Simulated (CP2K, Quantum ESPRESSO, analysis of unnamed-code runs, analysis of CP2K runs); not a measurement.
**Levels of H_i (4-fold void) in SnO2 (P4_2/mnm), rung by rung (CP2K)**

We place the charge-transition levels of H_i (4-fold void) in SnO2 (P4_2/mnm) with atom-centred orbitals, then repeat the energies at other levels of method to see what holds. Model: a cell of 72 host atoms with 1 H put in.

Main program and level: CP2K 2026.2; CP2K Gaussian and plane waves DFT, PBEsol, SR-DZVP basis, GTH potentials; charged supercells in a uniform background, point-charge correction with alignment at far sites; the defect is named by its starting site, which the atom put in leaves on relaxing, at some charges or all; energies and band edges count from a defect-free reference that was run again at each level.

**Measured values to reproduce.**

For SnO2, rutile (bulk crystal), “Study on the Photocatalytic Properties of Flower-Shaped SnO2” (2022, pmc:9565917) quotes earlier work: band gap (experimental gap quoted from earlier work) 3.6 eV [literature value quoted in passing in the paper's theory part; sample, method and …].

This is a report of a sequence of runs, with most program output left out.

### 1. Set-up

The cell holds 73 atoms: 24 Sn, 48 O and 1 H. Its edges and angles: a = 9.530 Å, b = 9.530 Å, c = 9.622 Å, α = 90.0°, β = 90.0°, γ = 90.0°. It derives from SnO2 (space group P4_2/mnm). Nearest the centre at fractional (-0.004, 0.252, 0.759): H73 at 0.00 Å, O54 at 1.85 Å, O15 at 1.90 Å, O52 at 1.91 Å, O17 at 1.94 Å, Sn49 at 2.45 Å, Sn32 at 2.52 Å, Sn13 at 2.53 Å.

Screening for the image-charge correction: ε∞ = (4.78, 4.78, 4.97), ε0 = (13.78, 13.78, 10.42), from a response run on this crystal (DFPT, PBEsol, Quantum ESPRESSO) at that run's own cell.

The cell's shortest repeat is 9.5 Å.

The lattice is that of the generated start and is not relaxed at this level, so the cell is under some stress. The defect cells started from host positions that belonged to a slightly different cell and were relaxed from there (far atoms can keep part of that offset, which is not corrected); the defect-free reference was therefore run again, with its atoms relaxed in this cell from the symmetric sites after random displacements of about 0.02 Å, and all energies, band edges, site potentials and the largest displacements by state count from it. The distances above are those of the first positions.

### 2. Band edges

Levels are counted from the valence top, which comes from the defect-free supercell, zone centre alone; the energy of the host comes from the defect-free supercell at the defects' own k-points, so that the host's part of the sampling error cancels.

The reference run again (same program, basis, grids and k-point as the defect cells; input and log not shown here) gives a total energy of -23162.550 eV, 3.817 eV below the mismatched cell, a highest filled level at 4.792 eV and a lowest empty one at 5.567 eV on its own zero.

The gap at this level is 0.78 eV. The plane-wave run of the sampling test gives 0.91 eV with the same functional, on its own k-points and positions; whether basis, potentials, k-points or positions make the difference was not traced.

Test of the sampling: at the zone centre alone the host's energy lies 17 meV an atom above its value on a dense mesh of the primitive cell, both taken in plane waves, close enough for the relaxations, while formation energies at this sampling may be off by a tenth of an eV or more.

### 3. Relaxing each charge state

Each state starts from the atoms near the defect displaced at random, so that no symmetry of the ideal site is imposed. An odd electron count needs spin polarisation, and the total moment is held fixed to keep the state apart from its neighbours in spin. Charge 0 is shown in full.

defect.inp

```
&GLOBAL
  PROJECT defect
  RUN_TYPE GEO_OPT
  PRINT_LEVEL LOW
&END GLOBAL
&FORCE_EVAL
  METHOD QS
  &DFT
    BASIS_SET_FILE_NAME BASIS_MOLOPT
    POTENTIAL_FILE_NAME GTH_POTENTIALS
    UKS T
    MULTIPLICITY 2
    &MGRID
      CUTOFF 500
      REL_CUTOFF 45
      NGRIDS 5
    &END MGRID
    &QS
      METHOD GPW
      EPS_DEFAULT 1.0E-10
      EXTRAPOLATION USE_PREV_P
    &END QS
    &SCF
      SCF_GUESS ATOMIC
      EPS_SCF 1.0E-5
      MAX_SCF 150
      ADDED_MOS 16 16
      CHOLESKY OFF
      EPS_EIGVAL 1.0E-7
      &DIAGONALIZATION ON
        ALGORITHM STANDARD
      &END DIAGONALIZATION
      &MIXING ON
        METHOD BROYDEN_MIXING
        ALPHA 0.2
        BETA 1.5
        NBUFFER 8
      &END MIXING
      &SMEAR ON
        METHOD FERMI_DIRAC
        ELECTRONIC_TEMPERATURE [K] 116.045
        FIXED_MAGNETIC_MOMENT 1
      &END SMEAR
    &END SCF
    &XC
      &XC_FUNCTIONAL
        &GGA_X_PBE_SOL
        &END GGA_X_PBE_SOL
        &GGA_C_PBE_SOL
        &END GGA_C_PBE_SOL
      &END XC_FUNCTIONAL
    &END XC
    &PRINT
      &KPOINTS ON
      &END KPOINTS
      &MULLIKEN ON
        &EACH
          QS_SCF 0
          GEO_OPT 0
          CELL_OPT 0
          MD 0
        &END EACH
        ADD_LAST NUMERIC
      &END MULLIKEN
      &MO ON
        ENERGIES T
        OCCUPATION_NUMBERS T
        &EACH
          QS_SCF 0
          GEO_OPT 0
          CELL_OPT 0
          MD 0
        &END EACH
        ADD_LAST NUMERIC
      &END MO
      &E_DENSITY_CUBE ON
        STRIDE 2 2 2
        &EACH
          QS_SCF 0
          GEO_OPT 0
          CELL_OPT 0
          MD 0
        &END EACH
        ADD_LAST NUMERIC
      &END E_DENSITY_CUBE
      &V_HARTREE_CUBE ON
        STRIDE 2 2 2
        &EACH
          QS_SCF 0
          GEO_OPT 0
          CELL_OPT 0
          MD 0
        &END EACH
        ADD_LAST NUMERIC
      &END V_HARTREE_CUBE
    &END PRINT
  &END DFT
  &SUBSYS
    &CELL
      A 9.5296360000 0.0000000000 0.0000000000
      B 0.0000000000 9.5296360000 0.0000000000
      C 0.0000000000 0.0000000000 9.6224994000
      PERIODIC XYZ
    &END CELL
    &COORD
      Sn  2.3569346667 2.3731520694 1.5538799306
      Sn  -0.0877401381 -0.0659011821 -0.1049100331
      O   0.9354366911 3.8706167123 1.5489531623
      O   3.8202516667 0.8783390694 1.5418909306
      O   1.4333747926 1.4362152746 -0.1349021044
      O   3.2468978755 3.2897269470 -0.1088242916
      Sn  2.3787807267 2.3695829831 4.8790429575
      Sn  -0.0419473333 -0.0454579306 3.1826549306
      O   0.9125912203 3.8898140354 4.7920481975
      O   3.8208886667 0.8795110694 4.8221219306
      O   1.4059150798 1.4096145001 3.2182602964
      O   3.2902216667 3.2933340694 3.1916229306
      Sn  2.4058818122 2.3723281197 8.1020489059
      Sn  -0.0701750804 -0.0104899248 6.4409255657
      O   0.8428692321 3.8761831348 8.1234702937
      O   3.8498183489 0.8390900330 8.1100097182
      O   1.4004313245 1.4813433330 6.4770199205
      O   3.2582818970 3.2608844401 6.4971266225
      Sn  2.3722696667 7.1685520694 1.5569789306
      Sn  -0.0736626897 4.7671687921 -0.1384687730
      O   0.8876456667 8.6474510694 1.5422639306
      O   3.8759056667 5.7176060694 1.5432689306
      O   1.4567406667 6.2303590694 -0.0826950694
      O   3.3033746667 8.0868140694 -0.0830710694
      Sn  2.3696836667 7.1659490694 4.8366349306
      Sn  -0.0493113333 4.7804450694 3.1827929306
      O   0.9293693500 8.6347583238 4.7986583419
      O   3.8349856667 5.6761880694 4.8256289306
      O   1.4549426667 6.2312390694 3.1956509306
      O   3.3054356667 8.0833060694 3.1985089306
      Sn  2.3727446667 7.1677550694 8.1158359306
      Sn  -0.0872125475 4.7920030003 6.4331454537
      O   0.8975006129 8.6373542931 8.0536421710
      O   3.8770926667 5.7179990694 8.1025019306
      O   1.4970587195 6.2119482068 6.4980867468
      O   3.3045216667 8.0840800694 6.4747839306
      Sn  7.1771496667 2.3628770694 1.5571649306
      Sn  4.7598206667 -0.0363959306 -0.0966010694
      O   5.6770496667 3.8162930694 1.5444499306
      O   8.6373900432 0.9258569255 1.5543245439
      O   6.2342007741 1.3947051249 -0.0972765884
      O   8.0675761627 3.2731791884 -0.0525133408
      Sn  7.1718646883 2.3821911486 4.8823473048
      Sn  4.7593486667 -0.0360569306 3.1826999306
      O   5.6750726667 3.8129420694 4.8234099306
      O   8.6638954509 0.8386631551 4.7995705766
      O   6.2426436667 1.4412860694 3.1972749306
      O   8.0499099871 3.3184754909 3.1978962873
      Sn  7.1302488781 2.3629205382 8.0994177377
      Sn  4.7593836667 -0.0361369306 6.4624379306
      O   5.6292638701 3.8343842992 8.1025847264
      O   8.6492631975 0.9011071623 8.1474649774
      O   6.2757261585 1.4367470546 6.4398426433
      O   8.0816861156 3.2729710308 6.5161650038
      Sn  7.1651766667 7.1761890694 1.5555389306
      Sn  4.7726776667 4.7650420694 -0.0957230694
      O   5.6803256667 8.6490590694 1.5429559306
      O   8.6658936667 5.7181870694 1.5428659306
      O   6.2567366667 6.2318250694 -0.0847280694
      O   8.0979846667 8.0998630694 -0.0846990694
      Sn  7.1675896667 7.1779450694 4.8344249306
      Sn  4.7693376667 4.7635900694 3.1849059306
      O   5.6787816667 8.6476750694 4.8224119306
      O   8.6363171261 5.7139439859 4.8619180169
      O   6.2518566667 6.2328410694 3.1990679306
      O   8.0980766667 8.0996840694 3.1952699306
      Sn  7.1661956667 7.1770530694 8.1143819306
      Sn  4.7710496667 4.7620190694 6.4639249306
      O   5.6793596667 8.6485930694 8.1018659306
      O   8.6812304234 5.6774534313 8.0771018551
      O   6.2530416667 6.2325850694 6.4730099306
      O   8.1092007160 8.1299563410 6.5135834051
      H   -0.0101766309 2.3958442937 7.3413134698
    &END COORD
    &KIND Sn
      BASIS_SET DZVP-MOLOPT-SR-GTH-q4
      POTENTIAL GTH-PBE-q4
    &END KIND
    &KIND O
      BASIS_SET DZVP-MOLOPT-SR-GTH-q6
      POTENTIAL GTH-PBE-q6
    &END KIND
    &KIND H
      BASIS_SET DZVP-MOLOPT-SR-GTH-q1
      POTENTIAL GTH-PBE-q1
    &END KIND
    &PRINT
      &ATOMIC_COORDINATES ON
      &END ATOMIC_COORDINATES
      &CELL ON
      &END CELL
    &END PRINT
  &END SUBSYS
  &PRINT
    &FORCES ON
    &END FORCES
  &END PRINT
&END FORCE_EVAL
&MOTION
  &GEO_OPT
    OPTIMIZER BFGS
    MAX_ITER 80
    MAX_FORCE [eV*angstrom^-1] 0.04
    RMS_FORCE [eV*angstrom^-1] 0.04
    MAX_DR 5.0E-2
    RMS_DR 3.0E-2
  &END GEO_OPT
  &PRINT
    &TRAJECTORY ON
    &END TRAJECTORY
    &CELL ON
    &END CELL
    &FORCES ON
    &END FORCES
    &RESTART OFF
    &END RESTART
    &RESTART_HISTORY OFF
    &END RESTART_HISTORY
  &END PRINT
&END MOTION
```

Started as:

```console
$ OMP_NUM_THREADS=1 cp2k.psmp -i defect.inp -o defect.out
```

The job ended after 1.8 h (1 thread of Arm Neoverse V2, shared host; peak memory 3 GiB).

The trajectory file begins after the first move, so step 0 below is not the start; the moves count from the displaced start. The last entry is the final structure solved once more.

The steps of the relaxation:

| step | energy less that of the first step (eV) |
| --- | --- |
| 0 | 0.0000 |
| 1 | -1.0118 |
| 2 | -1.2811 |
| 3 | -1.5950 |
| 4 | -1.7640 |
| 5 | -2.1541 |
| 6 | -1.8685 |
| 7 | -2.3199 |
| 8 | -2.3629 |
| 9 | -2.4212 |
| 10 | -2.4445 |
| 11 | -2.4600 |
| 12 | -2.4745 |
| 13 | -2.4858 |
| 14 | -2.4951 |
| 15 | -2.5006 |
| 16 | -2.5056 |
| 17 | -2.5093 |
| 18 | -2.5122 |

The atoms that moved most (Å, the mean shift of all atoms taken out):

| atom | dx | dy | dz | length |
| --- | --- | --- | --- | --- |
| H73 | 0.127 | 0.357 | 0.665 | 0.766 |
| O15 | -0.119 | -0.306 | -0.118 | 0.349 |
| O52 | 0.098 | 0.221 | -0.146 | 0.282 |
| Sn20 | 0.006 | 0.035 | 0.181 | 0.184 |
| Sn13 | 0.112 | -0.063 | -0.093 | 0.159 |
| Sn2 | 0.097 | 0.078 | 0.091 | 0.154 |
| O5 | 0.055 | 0.021 | 0.106 | 0.121 |
| O69 | 0.029 | -0.054 | -0.098 | 0.116 |

Neighbours of H73 at the end:

| atom | distance (Å) |
| --- | --- |
| O15 | 1.018 |
| O52 | 1.862 |
| O54 | 2.330 |
| O42 | 2.339 |
| Sn13 | 2.442 |
| O5 | 2.466 |
| O17 | 2.471 |
| Sn49 | 2.616 |
| Sn32 | 2.634 |
| Sn20 | 2.642 |

Among the atoms that came to bonding distance: O15–H73 1.02 Å (from 1.88).

Energies on the run's own zero. States near gap, by row:

| spin | k | band | energy (eV) | filled by count |
| --- | --- | --- | --- | --- |
| up | 0 | 189 | 4.212 | 1 |
| up | 0 | 190 | 4.237 | 1 |
| up | 0 | 191 | 4.251 | 1 |
| up | 0 | 192 | 4.79 | 1 |
| up | 0 | 193 | 5.547 | 1 |
| up | 0 | 194 | 8.712 | 0 |
| up | 0 | 195 | 8.79 | 0 |
| up | 0 | 196 | 8.85 | 0 |
| up | 0 | 197 | 8.868 | 0 |
| down | 0 | 188 | 4.202 | 1 |
| down | 0 | 189 | 4.223 | 1 |
| down | 0 | 190 | 4.247 | 1 |
| down | 0 | 191 | 4.261 | 1 |
| down | 0 | 192 | 4.8 | 1 |
| down | 0 | 193 | 5.601 | 0 |
| down | 0 | 194 | 8.757 | 0 |
| down | 0 | 195 | 8.835 | 0 |
| down | 0 | 196 | 8.893 | 0 |

Spin density in the ac plane at fractional y = 0.252, through the centre, with atoms of Sn and H within 0.45 Å of it.

Values in units of 1e-3 e/Å³, 13 rows by 16 columns, each cell a mean:
```
 0.3  0.1  0.1  0.9  1.0  0.3  0.1  0.2  0.2  0.1  0.3  1.2  1.2  0.2  0.0  0.3
 0.9  0.8  2.6  3.1  1.5  2.6  1.3  0.4  0.4  1.0  2.8  1.9  2.3  3.2  1.1  0.9
 1.2  1.0  3.2  2.9  0.8  2.8  1.7  0.5  0.4  1.2  3.2  1.2  1.8  3.8  1.4  1.1
 0.4  0.2  0.6  1.7  1.7  0.8  0.3  0.2  0.3  0.3  0.8  1.9  1.9  0.7  0.2  0.4
 0.2  0.0 -0.1  0.4  0.5 -0.1  0.0  0.1  0.2  0.0 -0.1  0.6  0.5 -0.1  0.0  0.2
 0.3  0.6  2.0  2.6  2.3  2.2  0.7  0.3  0.3  0.6  2.0  2.6  2.5  2.2  0.6  0.3
 0.3  1.0  3.6  1.4  0.7  3.5  1.5  0.4  0.3  1.1  3.4  1.2  0.8  3.6  1.4  0.4
 0.3  0.5  1.6  2.5  2.3  1.7  0.5  0.3  0.3  0.5  1.5  2.4  2.3  1.6  0.4  0.3
 0.2  0.0 -0.2  0.3  0.3 -0.1  0.0  0.2  0.2  0.0 -0.2  0.3  0.3 -0.1  0.0  0.1
 0.3  0.3  1.0  2.2  2.1  1.2  0.3  0.3  0.3  0.3  1.1  2.1  2.1  1.1  0.3  0.2
 0.3  1.0  3.5  1.6  0.9  3.5  1.4  0.4  0.3  1.1  3.4  1.3  1.0  3.6  1.3  0.4
 0.3  0.7  2.5  2.5  2.1  2.7  0.9  0.3  0.3  0.7  2.5  2.5  2.3  2.7  0.8  0.3
 0.3  0.1  0.0  0.7  0.9  0.1  0.0  0.1  0.2  0.0  0.1  0.9  0.9  0.1  0.0  0.2
```
Columns run along a (9.5 Å), rows up along c (9.6 Å). Atoms in or near the plane, at fractional coordinates: Sn at (0.25, 0.16), Sn at (0.25, 0.50), Sn at (0.26, 0.83), Sn at (0.75, 0.17), Sn at (0.75, 0.50), Sn at (0.74, 0.83), H at (0.01, 0.83).

Valence density in the ac plane at fractional y = 0.252, through the centre, with atoms of Sn and H within 0.45 Å of it. It is the smooth field of the valence electrons, not physical close to the nuclei.

Ten even steps from '0' (0.01 e/Å³) to '9' (0.44 e/Å³), each cell a mean:
```
013676457862100246644698520
112455556642000134555665311
333344323431000124422453222
875443001332101134200143235
875443001332101134200143235
332344334531000124433454222
112455557752100135555676311
013566458973100246644798520
012566457863100246644698410
012355556642000124554665210
011343224421000123422343210
012331001331001123200033210
011342002321000124300133210
011344334531000124433454210
012466557752100135655676310
013676458984101257754799520
013676458973101247754698420
012455556642100135554665310
011343224431000124421343210
012331001331001124200033210
011342002321000123300133210
001344334421000124433453210
012466556642000135555676310
013676457863100246644799520
```
Columns run along a (9.5 Å), rows up along c (9.6 Å). Atoms in or near the plane, at fractional coordinates: Sn at (0.25, 0.16), Sn at (0.25, 0.50), Sn at (0.26, 0.83), Sn at (0.75, 0.17), Sn at (0.75, 0.50), Sn at (0.74, 0.83), H at (0.01, 0.83).

The states that were run, at the zone centre alone, on 1 thread of Arm Neoverse V2, shared host:

| charge | moment (μB) | outcome | structures computed | largest displacement of a host atom from its site (Å) | lowest empty less highest filled level (eV) | time |
| --- | --- | --- | --- | --- | --- | --- |
| −1 | 0 | converged | 25 | 0.32 | 3.17 | 61 min |
| +1 | 0 | converged | 26 | 0.31 | 0.80 | 63 min |
| 0 | 1 | converged | 19 | 0.31 | 0.05 | 1.8 h |

Against the host's sites the lattice moves most at charge −1 (0.32 Å); the smallest move among the states is 0.31 Å.

At charge −1, 0 and +1 the atom put in ends up to 0.76 Å from where it was put, so the defect's name tells the start alone.

### 4. Corrections and levels

A charged cell interacts with its images and the background. The point-charge term, screened by the static dielectric constant, takes that out, and the potential far from the defect is aligned with the host's. Chemical potentials: H (H2 molecule), O (O2 molecule) and Sn (alpha-Sn (diamond)), run alike.

By state, in eV; the first energy still holds the atoms taken out or put in:

| charge | moment (μB) | energy over the host, electrons at the valence top | point-charge term | potential shift at far sites | its spread | correction |
| --- | --- | --- | --- | --- | --- | --- |
| −1 | 0 | -15.818 | 0.169 | 0.153 | 0.088 | 0.016 |
| 0 | 1 | -16.611 | 0.000 | - | - | 0.000 |
| +1 | 0 | -17.400 | 0.169 | 0.008 | 0.072 | 0.177 |

Potentials at atomic sites for charge −1, some of the atoms; distances and the model charge refer to the site on which the defect was built:

| atom | distance from that site (Å) | potential less the host's (eV) | point-charge model (eV) |
| --- | --- | --- | --- |
| O15 | 1.551 | -0.898 | 0.420 |
| Sn13 | 2.656 | -0.145 | 0.132 |
| Sn43 | 3.437 | 0.175 | 0.013 |
| O41 | 4.130 | 0.002 | -0.019 |
| O16 | 4.275 | -0.439 | 0.001 |
| O60 | 4.684 | 0.059 | -0.037 |
| O34 | 5.180 | 0.069 | -0.037 |
| Sn31 | 5.368 | 0.112 | -0.027 |
| O63 | 5.672 | -0.088 | -0.067 |
| Sn61 | 5.870 | 0.141 | -0.060 |
| Sn62 | 6.692 | 0.198 | -0.086 |

Over the charge states the far sites scatter by a standard deviation of up to 0.09 eV about the model once its mean shift is taken off, which is the uncertainty of the alignment.

Limit set by the element alone; other compounds of these elements are not counted. Chemical potentials from the elements' reference states: O 0.00 eV, Sn -4.47 eV, H 0.00 eV. Formation energies (O-rich), with the Fermi level at the valence top and at the conduction bottom (gap 0.78 eV):

| charge | at valence top (eV) | at conduction bottom (eV) | correction included (eV) |
| --- | --- | --- | --- |
| +1 | -1.70 | -0.92 | 0.18 |
| 0 | -1.08 | -1.08 | 0.00 |
| −1 | -0.28 | -1.05 | 0.02 |

Fermi level (eV), lowest formation energy (eV) and a bar from the least value:
```
     0.00      -1.70 
     0.07      -1.63 ###
     0.14      -1.56 #######
     0.21      -1.49 ##########
     0.28      -1.42 ##############
     0.35      -1.34 #################
     0.42      -1.27 #####################
     0.49      -1.20 ########################
     0.56      -1.13 ############################
     0.63      -1.08 ##############################
     0.71      -1.08 ##############################
     0.78      -1.08 ##############################
```

Limit set by the element alone; other compounds of these elements are not counted. Chemical potentials from the elements' reference states: Sn 0.00 eV, O -2.23 eV, H 0.00 eV. Formation energies (Sn-rich), with the Fermi level at the valence top and at the conduction bottom (gap 0.78 eV):

| charge | at valence top (eV) | at conduction bottom (eV) | correction included (eV) |
| --- | --- | --- | --- |
| +1 | -1.70 | -0.92 | 0.18 |
| 0 | -1.08 | -1.08 | 0.00 |
| −1 | -0.28 | -1.05 | 0.02 |

(Fermi level (eV), lowest formation energy (eV)): (0.00, -1.70), (0.07, -1.63), (0.14, -1.56), (0.21, -1.49), (0.28, -1.42), (0.35, -1.34), (0.42, -1.27), (0.49, -1.20), (0.56, -1.13), (0.63, -1.08), (0.71, -1.08), (0.78, -1.08)

So at this level: (+1/0) at 0.61 eV (0.79 without the correction) and (0/−1) at 0.81 eV (0.79 without the correction), in a gap of 0.78 eV. (0/−1) lies outside the gap, so the charge beyond is not the lowest at any Fermi level in the gap, within the error of the correction. Before or after the correction (+1/0) lies near a band edge or past it: the carrier may then sit in a band, where the correction doesn't apply, so this need not be the level of a bound state. At charge 0, 35 % of the majority spin lies within 4 Å of the centre, against 33 % for an even spread, which points to a carrier spread as in a band; the levels next to it are then no levels of a bound state. At the zone centre alone a defect band is sampled at one point, which in cells of this size can move these levels by tenths of an eV or more.

[end of part 1 of 2]

[Logs are printed without paths, hosts, clocks, repeated set-up lines and the standing remarks that a program may print on its own settings, such as how far it seeks lower states.]

[Hosts, paths, dates, database ids (printed as entryN), source tags and the programs' standing remarks are cut or masked in the printed files.]

[For some hosts the program warned that the k-mesh of the response run may be too coarse for force constants and the static dielectric constant; such warnings are not shown here.]

[Charge tables in the logs are Mulliken or Hirshfeld populations, whose sizes and signs can differ; where basis functions stand at a vacancy, SIESTA counts their charge against the missing atom's valence.]

[In relaxation paths of CP2K, step 0 can be the structure after the first move, since the trajectory file begins there, and the last row can be the final structure solved once more.]

[This study's Quantum ESPRESSO runs used version 7.5.]
